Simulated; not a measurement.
## SiO2 (P3_121): V_Si-H, q = +1

Wanted: the geometry of V_Si-H at charge +1 in SiO2 (P3_121), and the states that it brings. We take a cell of 72 host atoms with 1 Si taken out and 1 H put in.

Calculated with an electronic-structure code; plane-wave PAW DFT, r2SCAN and HSE06; relaxation of a defect supercell at fixed charge in a uniform background.

## (1) The starting structure

The cell holds 72 atoms: 23 Si, 48 O and 1 H. Its edges and angles: a = 9.842 Å, b = 9.842 Å, c = 10.833 Å, α = 90.0°, β = 90.0°, γ = 120.0°. It derives from SiO2 (space group P3_121). Nearest the centre at fractional (0.266, 0.266, 0.500): H72 at 0.61 Å, O9 at 1.61 Å, O13 at 1.61 Å, O4 at 1.62 Å, O15 at 1.62 Å, Si11 at 3.06 Å, Si2 at 3.06 Å, Si29 at 3.06 Å. The cell carries charge +1.

As a file:

```xyz
72
Lattice="9.8422 0.0000 0.0000 -4.9211 8.5236 0.0000 0.0000 0.0000 10.8331" Properties=species:S:1:pos:R:3 pbc="T T T"
Si    1.3066    2.2631    0.0000
Si   -1.1539    1.9987    3.6110
Si    2.3079    0.0000    1.8055
O     0.3072    1.7610    4.2497
O     0.7818    3.6474    0.6387
O    -1.0891    3.1152    2.4442
O     1.3715    1.1466    1.1668
O     3.2424    0.6144    2.9723
O     2.7678    2.5008    4.7778
Si   -1.1539    1.9987    9.0276
Si    2.3079    0.0000    7.2220
O     0.3072    1.7610    9.6663
O     0.7818    3.6474    6.0552
O    -1.0891    3.1152    7.8608
O     1.3715    1.1466    6.5833
O     3.2424    0.6144    8.3889
O     2.7678    2.5008   10.1944
Si   -1.1539    6.5249    0.0000
Si   -3.6145    6.2605    3.6110
Si   -0.1527    4.2618    1.8055
O    -2.1533    6.0228    4.2497
O    -1.6787    7.9092    0.6387
O    -3.5496    7.3770    2.4442
O    -1.0891    5.4084    1.1668
O     0.7818    4.8762    2.9723
O     0.3072    6.7626    4.7778
Si   -1.1539    6.5249    5.4165
Si   -3.6145    6.2605    9.0276
Si   -0.1527    4.2618    7.2220
O    -2.1533    6.0228    9.6663
O    -1.6787    7.9092    6.0552
O    -3.5496    7.3770    7.8608
O    -1.0891    5.4084    6.5833
O     0.7818    4.8762    8.3889
O     0.3072    6.7626   10.1944
Si    6.2277    2.2631    0.0000
Si    3.7672    1.9987    3.6110
Si    7.2290    0.0000    1.8055
O     5.2283    1.7610    4.2497
O     5.7029    3.6474    0.6387
O     3.8320    3.1152    2.4442
O     6.2926    1.1466    1.1668
O     8.1635    0.6144    2.9723
O     7.6889    2.5008    4.7778
Si    6.2277    2.2631    5.4165
Si    3.7672    1.9987    9.0276
Si    7.2290    0.0000    7.2220
O     5.2283    1.7610    9.6663
O     5.7029    3.6474    6.0552
O     3.8320    3.1152    7.8608
O     6.2926    1.1466    6.5833
O     8.1635    0.6144    8.3889
O     7.6889    2.5008   10.1944
Si    3.7672    6.5249    0.0000
Si    1.3066    6.2605    3.6110
Si    4.7684    4.2618    1.8055
O     2.7678    6.0228    4.2497
O     3.2424    7.9092    0.6387
O     1.3715    7.3770    2.4442
O     3.8320    5.4084    1.1668
O     5.7029    4.8762    2.9723
O     5.2283    6.7626    4.7778
Si    3.7672    6.5249    5.4165
Si    1.3066    6.2605    9.0276
Si    4.7684    4.2618    7.2220
O     2.7678    6.0228    9.6663
O     3.2424    7.9092    6.0552
O     1.3715    7.3770    7.8608
O     3.8320    5.4084    6.5833
O     5.7029    4.8762    8.3889
O     5.2283    6.7626   10.1944
H     1.8617    2.3532    5.1734
```

Known beforehand: the electronic dielectric constant, (2.49, 2.49, 2.52), and the static one, (4.64, 4.64, 4.86), computed on the host (DFPT, PBEsol, on the r2SCAN cell), and a cell off the functional's own equilibrium shifts the ionic part.

The cell's shortest repeat is 9.8 Å.

The total moment is held at 2 μB.

## (2) Relaxation, r2SCAN

Each atom starts 0.05 Å or so off its site in a random direction. Forces are taken at one point at (¼, ¼, ¼). The cell holds 1 electron fewer than the neutral one, with a uniform background that keeps it neutral on the whole. The moment is locked at 2 μB to get this spin state; other moments, where tried, are runs of their own.

qp1_M2.relax/input.yaml

```yaml
crystal:
  lattice:
    - [4.92110207, 0.0, 0.0]
    - [-2.46055103, 4.2617994, 0.0]
    - [0.0, 0.0, 5.41653476]
  atoms:
    - { symbol: Si, position: [0.531029, 0.531029, 0.0] }
    - { symbol: Si, position: [0.0, 0.468971, 0.666667] }
    - { symbol: Si, position: [0.468971, 0.0, 0.333333] }
    - { symbol: O, position: [0.269038, 0.413213, 0.784584] }
    - { symbol: O, position: [0.586787, 0.855825, 0.117918] }
    - { symbol: O, position: [0.144175, 0.730962, 0.451251] }
    - { symbol: O, position: [0.413213, 0.269038, 0.215416] }
    - { symbol: O, position: [0.730962, 0.144175, 0.548749] }
    - { symbol: O, position: [0.855825, 0.586787, 0.882082] }
  supercell: [2, 2, 2]
  defects:
    - { vacancy: 9 }
    - { interstitial: { symbol: H, position: [0.327192, 0.276084, 0.477557] } }
total_charge: 1
basis:
  ecutwfc: 500
  xc_grid: 2
hamiltonian:
  xc: r2scan
  pseudopotentials: { kind: paw, paw: { folder: soft_1 } }
kpoints:
  mp_grid: { grid: [1, 1, 1], shift: [0.25, 0.25, 0.25] }
magnetization:
  spin_polarized: true
  initial_magnetization: 2
  spin_locking: { lock_magnetization: hard }
scf:
  occupations: { method: fixed }
  max_iter: 80
output:
  forces: true
  charged_corrections:
    epsilon: [2.49, 2.49, 2.52]
    static_epsilon: [4.64, 4.64, 4.86]
    defect_position: [0.265514, 0.265514, 0.5]
relax:
  f_tol: 0.02
  max_steps: 60
  random_displacement: { amplitude: 0.05, seed: 6452 }
checkpoint:
  write: "../qp1_M2.relax.run"
  compress: false
  write_wavefunctions: true
  write_every: 100000
```

Command:

```console
$ dft run input.yaml --threads 4 --pin off --max-ram 14131MiB --backend cpu --events-out ev --progress --plain --runs-dir out
```

Numbers of over 12 decimals in the logs are rounded to 6 here.

Output:

```text
[... repeated set-up lines and file paths are left out, and long positions are rounded to six places ...]
Warning: This run holds its total moment fixed (magnetization.spin_locking.lock_magnetization: hard) and mixes its density by anderson or broyden (scf.mixing.algorithm, typed or taken by auto). [...]
Engine: dft, aarch64-unknown-linux-gnu
Pseudopotentials: kind: paw
Pseudopotential: Si, paw, valence charge 4, recommended cutoff 500 eV (meta_gga), soft_1/Si.paw
Pseudopotential: O, paw, valence charge 6, recommended cutoff 500 eV (meta_gga), soft_1/O.paw
Pseudopotential: H, paw, valence charge 1, recommended cutoff 500 eV (meta_gga), soft_1/H.paw
Functional definition: r2SCAN
  parameter k0 = 0.174
  parameter k1 = 0.065
  parameter a1 = 4.9479
  exchange = r2scan_x(k0 = k0, k1 = k1, a1 = a1)
  correlation = r2scan_c
Crystal: 72 atoms, lattice volume = 908.797 Å³
Basis set: ecut = 500 eV, 23025 PW (Γ), exchange–correlation on 144×144×160 points (8 copies of the dense FFT grid, shifted against one another)
Bands: 263, of which v1, the nominal top of the filled ones, is band 190 counted from 1 (189 counted from 0)
Symmetry: 1 space group operations
k-points: 1
Non-local potential: Si, projectors of the file, l = 0: 2, l = 1: 2, l = 2: 1
Non-local potential: O, projectors of the file, l = 0: 2, l = 1: 2, l = 2: 1
Non-local potential: H, projectors of the file, l = 0: 2, l = 1: 1
PAW form: soft (Blöchl's): semilocal exchange-correlation on the pseudo side does not see the compensation charge
PAW frozen core: Si, regenerated for the run's functional (the file was generated under x = pbe(κ = 0.804, μ = 0.219515), c = pbe(β = 0.066725))
PAW frozen core: O, regenerated for the run's functional (the file was generated under x = pbe(κ = 0.804, μ = 0.219515), c = pbe(β = 0.066725))
PAW one-centre angular grid: Si, 302 points (default); XC on 160 Gauss nodes
PAW one-centre angular grid: O, 302 points (default); XC on 160 Gauss nodes
PAW one-centre angular grid: H, 302 points (default); XC on 160 Gauss nodes
Initial density: superposition of atomic densities (chi_scale 0.1, normalization cell, long waves kept (reshape's long-wave potential 0.27 eV rms))
Starting moments: Σ|m| = 2 μB on 72 of 72 sites
Initial wavefunctions: pseudopotential atomic-orbital guess
Functional: x = r2scan, c = r2scan; τ floored in thin density (d = 2e-4 eV/Å³)
SCF iter   1: F=—  HF=-42116.436684 eV  |F-HF|=—  |Δ(HF+E_count)|=         —  Δρ=7.18e-2 (↑6.77e-2 ↓7.18e-2)  dr2=1.60e2  dr2_τ=4.26e0  dr2_m=1.35e0  M=2.000 μB ∫|m|=2.097 μB  β_m=1.20  ethr=3.10e-3  ⟨swp⟩=5.0  Hψ=1716  notcnv=0  defer=139
preconditioner: auto → Resta (q_TF=auto, 2.359 Å⁻¹)  ε∞=2.6  [insulator: Δε(μ)=0.102 eV  Ē_g=18.978 eV  n_scr=212 (ndim 8)  ℏωp=24.0 eV  f_vac=0.007  ε∞_Penn≈2.6]
spin=Collinear: Resta preconditioning applied to the charge; magnetization (m = ρ↑ − ρ↓) channel mixes plain (no charge-response kernel on spin).
SCF iter   2: F=—  HF=-42087.647685 eV  |F-HF|=—  |Δ(HF+E_count)|=    2.88e1  Δρ=4.42e-2 (↑3.73e-2 ↓4.42e-2)  dr2=6.37e1  dr2_τ=9.65e-1  dr2_m=8.10e-1  M=2.000 μB ∫|m|=2.529 μB  β_m=1.20  ethr=3.10e-3  ⟨swp⟩=3.0  Hψ=934  notcnv=0  defer=142  κ⁻¹=1.0e0(r=1)
SCF iter   3: F=—  HF=-42085.688312 eV  |F-HF|=—  |Δ(HF+E_count)|=    1.96e0  Δρ=4.36e-2 (↑2.68e-2 ↓4.36e-2)  dr2=4.51e1  dr2_τ=1.00e0  dr2_m=2.07e0  M=2.000 μB ∫|m|=2.321 μB  β_m=1.20  ethr=3.10e-3  ⟨swp⟩=3.5  Hψ=988  notcnv=0  defer=141  κ⁻¹=2.7e-1(r=2)
SCF iter   4: F=—  HF=-42084.802290 eV  |F-HF|=—  |Δ(HF+E_count)|=   8.86e-1  Δρ=2.53e-2 (↑2.18e-2 ↓2.53e-2)  dr2=2.32e1  dr2_τ=2.55e-1  dr2_m=1.93e-1  M=2.000 μB ∫|m|=2.351 μB  β_m=1.20  ethr=3.10e-3  ⟨swp⟩=2.5  Hψ=818  notcnv=0  defer=141  κ⁻¹=8.1e-2(r=3)
SCF iter   5: F=—  HF=-42083.889557 eV  |F-HF|=—  |Δ(HF+E_count)|=   9.13e-1  Δρ=2.28e-2 (↑1.85e-2 ↓2.28e-2)  dr2=1.26e1  dr2_τ=1.76e-1  dr2_m=6.84e-1  M=2.000 μB ∫|m|=3.593 μB  β_m=1.20  ethr=3.10e-3  ⟨swp⟩=1.5  Hψ=544  notcnv=0  defer=139  κ⁻¹=1.4e-2(r=4)
SCF iter   6: F=—  HF=-42083.604691 eV  |F-HF|=—  |Δ(HF+E_count)|=   2.85e-1  Δρ=1.69e-2 (↑1.56e-2 ↓1.69e-2)  dr2=7.01e0  dr2_τ=1.14e-1  dr2_m=3.61e-1  M=2.000 μB ∫|m|=3.791 μB  β_m=1.20  ethr=3.10e-3  ⟨swp⟩=2.0  Hψ=536  notcnv=0  defer=139  κ⁻¹=4.8e-3(r=5)
SCF iter   7: F=—  HF=-42084.466306 eV  |F-HF|=—  |Δ(HF+E_count)|=   8.62e-1  Δρ=3.24e-2 (↑1.64e-2 ↓3.24e-2)  dr2=2.24e1  dr2_τ=3.30e-1  dr2_m=1.90e0  M=2.000 μB ∫|m|=3.176 μB  β_m=1.20  ethr=1.85e-3  ⟨swp⟩=3.0  Hψ=869  notcnv=0  defer=142  κ⁻¹=3.1e-3(r=6)
SCF iter   8: F=—  HF=-42084.243831 eV  |F-HF|=—  |Δ(HF+E_count)|=   2.22e-1  Δρ=1.80e-2 (↑1.29e-2 ↓1.80e-2)  dr2=7.38e0  dr2_τ=1.15e-1  dr2_m=6.39e-1  M=2.000 μB ∫|m|=3.504 μB  β_m=1.20  ethr=1.85e-3  ⟨swp⟩=2.0  Hψ=615  notcnv=0  defer=141  κ⁻¹=2.6e-3(r=7)
SCF iter   9: F=—  HF=-42084.316572 eV  |F-HF|=—  |Δ(HF+E_count)|=   7.27e-2  Δρ=1.30e-2 (↑1.05e-2 ↓1.30e-2)  dr2=4.12e0  dr2_τ=5.10e-2  dr2_m=3.10e-1  M=2.000 μB ∫|m|=3.748 μB  β_m=1.20  ethr=1.85e-3  ⟨swp⟩=2.0  Hψ=467  notcnv=0  defer=139  κ⁻¹=1.2e-3(r=8)
SCF iter  10: F=—  HF=-42084.498833 eV  |F-HF|=—  |Δ(HF+E_count)|=   1.82e-1  Δρ=1.04e-2 (↑8.27e-3 ↓1.04e-2)  dr2=2.81e0  dr2_τ=2.97e-2  dr2_m=1.09e-1  M=2.000 μB ∫|m|=3.687 μB  β_m=1.20  ethr=1.08e-3  ⟨swp⟩=2.5  Hψ=683  notcnv=0  defer=142  κ⁻¹=1.4e-3(r=8)
SCF iter  11: F=—  HF=-42084.555231 eV  |F-HF|=—  |Δ(HF+E_count)|=   5.64e-2  Δρ=8.87e-3 (↑4.99e-3 ↓8.87e-3)  dr2=1.32e0  dr2_τ=1.97e-2  dr2_m=1.08e-1  M=2.000 μB ∫|m|=3.741 μB  β_m=1.20  ethr=7.40e-4  ⟨swp⟩=2.5  Hψ=615  notcnv=0  defer=142  κ⁻¹=1.7e-3(r=8)
SCF iter  12: F=—  HF=-42084.539289 eV  |F-HF|=—  |Δ(HF+E_count)|=   1.59e-2  Δρ=5.35e-3 (↑3.27e-3 ↓5.35e-3)  dr2=6.10e-1  dr2_τ=7.87e-3  dr2_m=2.65e-2  M=2.000 μB ∫|m|=3.778 μB  β_m=1.20  ethr=3.46e-4  ⟨swp⟩=2.5  Hψ=757  notcnv=0  defer=142  κ⁻¹=1.8e-3(r=8)
SCF iter  13: F=—  HF=-42084.643079 eV  |F-HF|=—  |Δ(HF+E_count)|=   1.04e-1  Δρ=4.53e-3 (↑4.38e-3 ↓4.53e-3)  dr2=5.13e-1  dr2_τ=7.34e-3  dr2_m=6.55e-2  M=2.000 μB ∫|m|=3.726 μB  β_m=1.20  ethr=1.61e-4  ⟨swp⟩=2.5  Hψ=617  notcnv=0  defer=141  κ⁻¹=1.1e-3(r=8)
SCF iter  14: F=—  HF=-42084.677276 eV  |F-HF|=—  |Δ(HF+E_count)|=   3.42e-2  Δρ=2.87e-3 (↑2.45e-3 ↓2.87e-3)  dr2=1.77e-1  dr2_τ=1.89e-3  dr2_m=1.48e-2  M=2.000 μB ∫|m|=3.701 μB  β_m=1.20  ethr=1.35e-4  ⟨swp⟩=2.0  Hψ=789  notcnv=0  defer=142  κ⁻¹=7.0e-4(r=8)
SCF iter  15: F=—  HF=-42084.692683 eV  |F-HF|=—  |Δ(HF+E_count)|=   1.54e-2  Δρ=2.44e-3 (↑1.33e-3 ↓2.44e-3)  dr2=6.89e-2  dr2_τ=7.37e-4  dr2_m=5.35e-3  M=2.000 μB ∫|m|=3.711 μB  β_m=1.20  ethr=4.65e-5  ⟨swp⟩=3.0  Hψ=741  notcnv=0  defer=142  κ⁻¹=1.2e-3(r=8)
[...]
SCF iter   8: F=—  HF=-42087.966784 eV  |F-HF|=—  |Δ(HF+E_count)|=   7.64e-4  Δρ=3.03e-5 (↑2.32e-5 ↓3.03e-5)  dr2=1.18e-5  dr2_τ=2.32e-7  dr2_m=8.75e-7  M=2.000 μB ∫|m|=4.066 μB  β_m=1.20  ethr=1.49e-8  ⟨swp⟩=2.0  Hψ=756  notcnv=0  defer=137  κ⁻¹=6.2e-5(r=7)
SCF iter   9: F=—  HF=-42087.966791 eV  |F-HF|=—  |Δ(HF+E_count)|=   7.11e-6  Δρ=1.67e-5 (↑1.31e-5 ↓1.67e-5)  dr2=3.71e-6  dr2_τ=5.69e-8  dr2_m=9.36e-8  M=2.000 μB ∫|m|=4.066 μB  β_m=1.20  ethr=3.10e-9  ⟨swp⟩=2.0  Hψ=751  notcnv=0  defer=137  κ⁻¹=2.4e-5(r=8)
SCF iter  10: F=—  HF=-42087.966793 eV  |F-HF|=—  |Δ(HF+E_count)|=   2.62e-6  Δρ=1.21e-5 (↑8.87e-6 ↓1.21e-5)  dr2=1.75e-6  dr2_τ=1.81e-8  dr2_m=4.31e-8  M=2.000 μB ∫|m|=4.066 μB  β_m=1.20  ethr=9.76e-10  ⟨swp⟩=2.0  Hψ=752  notcnv=0  defer=137  κ⁻¹=4.5e-6(r=8)
SCF iter  11: F=—  HF=-42087.966794 eV  |F-HF|=—  |Δ(HF+E_count)|=   1.01e-6  Δρ=8.41e-6 (↑6.24e-6 ↓8.41e-6)  dr2=8.42e-7  dr2_τ=7.43e-9  dr2_m=2.79e-8  M=2.000 μB ∫|m|=4.066 μB  β_m=1.20  ethr=4.61e-10  ⟨swp⟩=2.0  Hψ=712  notcnv=0  defer=137  κ⁻¹=2.7e-6(r=8)
SCF iter  12: F=—  HF=-42087.966795 eV  |F-HF|=—  |Δ(HF+E_count)|=   5.38e-7  Δρ=4.91e-6 (↑3.52e-6 ↓4.91e-6)  dr2=2.83e-7  dr2_τ=2.59e-9  dr2_m=7.48e-9  M=2.000 μB ∫|m|=4.066 μB  β_m=1.20  ethr=2.22e-10  ⟨swp⟩=2.5  Hψ=769  notcnv=0  defer=138  κ⁻¹=2.7e-6(r=8)
SCF iter  13: F=—  HF=-42087.966795 eV  |F-HF|=—  |Δ(HF+E_count)|=   1.37e-7  Δρ=3.09e-6 (↑2.45e-6 ↓3.09e-6)  dr2=1.12e-7  dr2_τ=1.71e-9  dr2_m=3.19e-9  M=2.000 μB ∫|m|=4.066 μB  β_m=1.20  ethr=7.45e-11  ⟨swp⟩=2.0  Hψ=717  notcnv=0  defer=138  κ⁻¹=1.4e-6(r=8)
SCF iter  14: F=-42087.966795 eV  HF=-42087.966795 eV  |F-HF|=3.04e-8  |Δ(HF+E_count)|=   6.71e-8  Δρ=1.98e-6 (↑1.52e-6 ↓1.98e-6)  dr2=5.02e-8  dr2_τ=7.02e-10  dr2_m=1.26e-9  M=2.000 μB ∫|m|=4.066 μB  ethr=2.63e-11  ⟨swp⟩=4.0  Hψ=1349  notcnv=0
SCF 13 converged in 14 iterations: F = -42087.966795 eV  dr2 = 5.02e-8
relax step  13: F+E_penalty+E_count = -42087.96679513 eV  Δ(F+E_penalty+E_count) = -1.740e-3 eV  max|allowed force component| = 1.870e-2 eV/Å  Δτ_max = 0.0287 Å  (14 SCF iters, accepted)
NSCF: frozen V_eff on 1 k-points
the band table was solved once a step of the walk had ended and its energy, with any forces and stress, was formed, with the checks that follow a solve (2873 applications of the Hamiltonian). They found nothing against the state; [...]
iter 1 solved again at ethr=1.32e-11 eV; its pass at ethr=3.10e-3 eV (dr2=5.02e-8 eV) is discarded
SCF iter   1: F=—  HF=-42087.966795 eV  |F-HF|=—  |Δ(HF+E_count)|=         —  Δρ=1.98e-6 (↑1.52e-6 ↓1.98e-6)  dr2=5.02e-8  dr2_τ=7.02e-10  dr2_m=1.26e-9  M=2.000 μB ∫|m|=4.066 μB  β_m=1.20  ethr=1.32e-11  ⟨swp⟩=1.0  Hψ=1464  notcnv=0
SCF iter   2: F=-42087.966795 eV  HF=-42087.966795 eV  |F-HF|=2.12e-8  |Δ(HF+E_count)|=   1.67e-8  Δρ=1.65e-6 (↑1.22e-6 ↓1.65e-6)  dr2=3.46e-8  dr2_τ=3.75e-10  dr2_m=6.52e-10  M=2.000 μB ∫|m|=4.066 μB  ethr=1.32e-11  ⟨swp⟩=3.0  Hψ=1085  notcnv=0
SCF 14 converged in 2 iterations: F = -42087.966795 eV  dr2 = 3.46e-8
NSCF: frozen V_eff on 1 k-points
the band table was solved once a step of the walk had ended and its energy, with any forces and stress, was formed, with the checks that follow a solve (1830 applications of the Hamiltonian). They found nothing against the state; [...]
SCF converged after 2 iterations
Stability not checked: this state was not tested for a lower state beside it, because the mixer in use, unlike msr1, does not test its closes by its own steps (another_mixer; see scf.mixing.algorithm and scf.lower_state_search)
Magnetization: 2.0000 μB (191.0000 up, 189.0000 down)
Absolute magnetization: 4.0729 μB (∫|ρ↑−ρ↓|, with the PAW one-centre terms)
Spin contamination: 1.0142 ħ² per cell (⟨S²⟩ above its minimum at these occupations)
Per-site moments (μB) at R_I (Å): [(0.00015333, 0.664056), (-0.00243443, 0.663379), (0.000296253, 0.664130), [... 69 left out ...]
Free energy (F): -42087.966795 eV
Harris-Foulkes:  -42087.966795 eV  (|F-HF|=2.12e-8)
Internal energy: -42087.966795 eV  (E = F + TS)
E sigma→0 (E₀):  -42087.966795 eV
Fermi energy:    1.820789 (↑ 1.762609, ↓ 1.820789) eV
--- Per-component energies (eV) ---
  E_band       = -2017.173123
  E_kinetic    = 9327.372385
  E_local      = -23373.306857  (includes V_loc(G=0)·N_el)
  E_nonlocal   = 2971.001208
  E_hartree    = 8543.603251
  E_xc         = -4658.782866
  E_vxc        = -6157.584300  (∫ρ·V_xc dr)
  E_paw        = -19878.695428  (= ΣΔE_a)
  E_vpaw       = -2258.561477  (= ΣTr[D̂ρ^β])
  E_aug_tail   = 0.013534  (compensation charges beyond the density's cutoff)
  E_vtau       = 386.685785  (kinetic-family band-sum trace: ∫τ·v_τ [+ j·A + Jᵃ·Aᵃ] dr)
  E_ewald      = -15015.880886
  E_core_change = -3.291135  (= ΣΔE_core)
  E_smearing   = -0.000000  (= −TS)
  E_closure    = 0.000000  (closes the sum)
  E_deformation_potential = 11.607853  (in the stress; not in F)
  Σ components = -42087.966795   (vs F -42087.966795, Δ=0.00e0)
--- Forces (eV/Å), atoms counted from 1 ---
  atom   1  Si     0.00261731    -0.00118382    -0.00287540
  atom   2  Si    -0.01766387    -0.01871962     0.00495241
  [... 1 atom left out ...]
  atom   4  O      0.01320699     0.01078525     0.00028001
  [... 4 atoms left out ...]
  atom   9  O      0.00624887    -0.00097382     0.00569095
  [... 1 atom left out ...]
  atom  11  Si    -0.00769546    -0.00511237    -0.00441676
  [... 1 atom left out ...]
  atom  13  O     -0.00269080    -0.00815633    -0.00724182
  [... 1 atom left out ...]
  atom  15  O      0.00463936     0.00106064     0.00377368
  [... 13 atoms left out ...]
  atom  29  Si    -0.00126639     0.00262824     0.00845956
  [... 7 atoms left out ...]
  atom  37  Si     0.01287091     0.00071864    -0.00593845
  [... 6 atoms left out ...]
  atom  44  O     -0.00962876     0.00407964    -0.01472080
  [... 27 atoms left out ...]
  atom  72  H     -0.00838401     0.00488777     0.00326662
  max |Σ_I F_I| component: 1.59e-3 eV/Å
--- Charged-cell corrections in eV (Makov–Payne, q = +1.000 e, ε = [4.640, 4.640, 4.860]) ---
  F (periodic)     = -42087.966795  (uncorrected; the corrections below are reported, never added to it)
  E_corr1          = +0.447975  (monopole, q²α_M/2ε̄L, of the cell on which ε is isotropic)
  F Makov-Payne    = -42087.518821  (F + E_corr1; no measured alignment; for a localised charge, not one spread in a band: unchecked)
  no potential alignment in this run, which stands beside a crystal: run the host's input off dft write-host-input, and read the two finished runs by dft place-levels (neither reads a slab, a wire or a sheet, whose cell leaves a vacuum)
--- Band table (eV) ---
  k-point 0 ↑: bands = ["-18.4478", "-18.3614", "-18.2415", "-18.2059", [... 255 left out ...] "14.7169", "14.7710", "14.8400", "14.8841"]
  k-point 0 ↓: bands = ["-18.6477", "-18.3553", "-18.2531", "-18.1759", [... 255 left out ...] "14.7353", "14.7933", "14.8589", "14.9015"]
--- Relaxed structure (13 steps of the walk, 10 accepted, 0 SCFs on fresh bases) ---
  F+E_penalty+E_count = -42087.96679513 eV   max|allowed force component| = 1.870e-2 eV/Å
  atoms:
    - { symbol: Si, position: [0.265061, 0.265320, 0.001339] }
    - { symbol: Si, position: [-0.000370, 0.236955, 0.336771] }
    [... 1 atom left out ...]
    - { symbol: O, position: [0.132910, 0.205587, 0.404860] }
    [... 4 atoms left out ...]
    - { symbol: O, position: [0.438080, 0.305000, 0.433320] }
    [... 1 atom left out ...]
    - { symbol: Si, position: [0.236664, -0.002517, 0.669599] }
    [... 1 atom left out ...]
    - { symbol: O, position: [0.277056, 0.435620, 0.542527] }
    [... 1 atom left out ...]
    - { symbol: O, position: [0.226740, 0.153704, 0.623791] }
    [... 13 atoms left out ...]
    - { symbol: Si, position: [0.226852, 0.499675, 0.667660] }
    [... 7 atoms left out ...]
    - { symbol: Si, position: [0.501245, 0.227442, 0.328633] }
    [... 6 atoms left out ...]
    - { symbol: O, position: [0.924927, 0.295000, 0.441991] }
    [... 27 atoms left out ...]
    - { symbol: H, position: [0.327221, 0.281036, 0.429143] }
```

The job ended after 13 min (4 threads of Arm Neoverse V2, shared host; peak memory 3.6 GiB; 50 min of CPU time).

Step by step:

| step | energy less that of the first step (eV) | largest force component (eV/Å) |
| --- | --- | --- |
| 1 | 0.0000 | 4.4623 |
| 2 | -1.7408 | 2.3533 |
| 3 | -2.8256 | 0.9598 |
| 4 | -3.0425 | 0.2226 |
| 5 | -2.9192 | 0.4886 |
| 6 | -3.0638 | 0.1000 |
| 7 | -3.0721 | 0.0814 |
| 8 | -3.0778 | 0.1463 |
| 9 | -3.0684 | 0.7997 |
| 10 | -3.0827 | 0.1652 |
| 11 | -3.0842 | 0.1145 |
| 12 | -3.0803 | 0.1784 |
| 13 | -3.0859 | 0.0187 |

Relaxation steps 5, 9, 12 were tried and not accepted.

The atoms that moved most (Å, from the sites as typed, ahead of the random displacement, the mean shift of all atoms taken out):

| atom | dx | dy | dz | length |
| --- | --- | --- | --- | --- |
| H72 | -0.022 | 0.045 | -0.527 | 0.530 |
| O13 | -0.197 | 0.068 | -0.181 | 0.276 |
| O15 | 0.106 | 0.166 | 0.171 | 0.261 |
| O9 | 0.045 | 0.101 | -0.087 | 0.141 |
| O4 | -0.009 | -0.006 | 0.133 | 0.134 |
| Si37 | 0.049 | -0.058 | -0.054 | 0.093 |
| O41 | 0.049 | -0.054 | -0.051 | 0.089 |
| Si29 | -0.072 | 0.000 | 0.008 | 0.072 |

The largest force component ends at 0.0187 eV/Å, within the tolerance of 0.02 eV/Å. The energy fell by 3.09 eV, counted from the randomly displaced start.

Neighbours of the ideal centre at the end:

| atom | distance (Å) |
| --- | --- |
| H72 | 0.943 |
| O4 | 1.531 |
| O15 | 1.654 |
| O13 | 1.685 |
| O9 | 1.702 |
| Si2 | 3.053 |
| Si29 | 3.104 |
| Si11 | 3.109 |
| Si37 | 3.137 |

Neighbours of the added atoms: H72: O9 1.00, O4 1.69, O13 2.20 Å.

(Part 1 of 2 ends here.)

[Logs are printed without paths, hosts, clocks, repeated set-up lines and the standing remarks that a program may print on its own settings, such as how far it seeks lower states.]

[Hosts, paths, dates, database ids (printed as entryN), source tags and the programs' standing remarks are cut or masked in the printed files.]

[A defect's name tells the site on which it was built; relaxed atoms can leave that site.]

[For some hosts the program warned that the k-mesh of the response run may be too coarse for force constants and the static dielectric constant; such warnings are not shown here.]
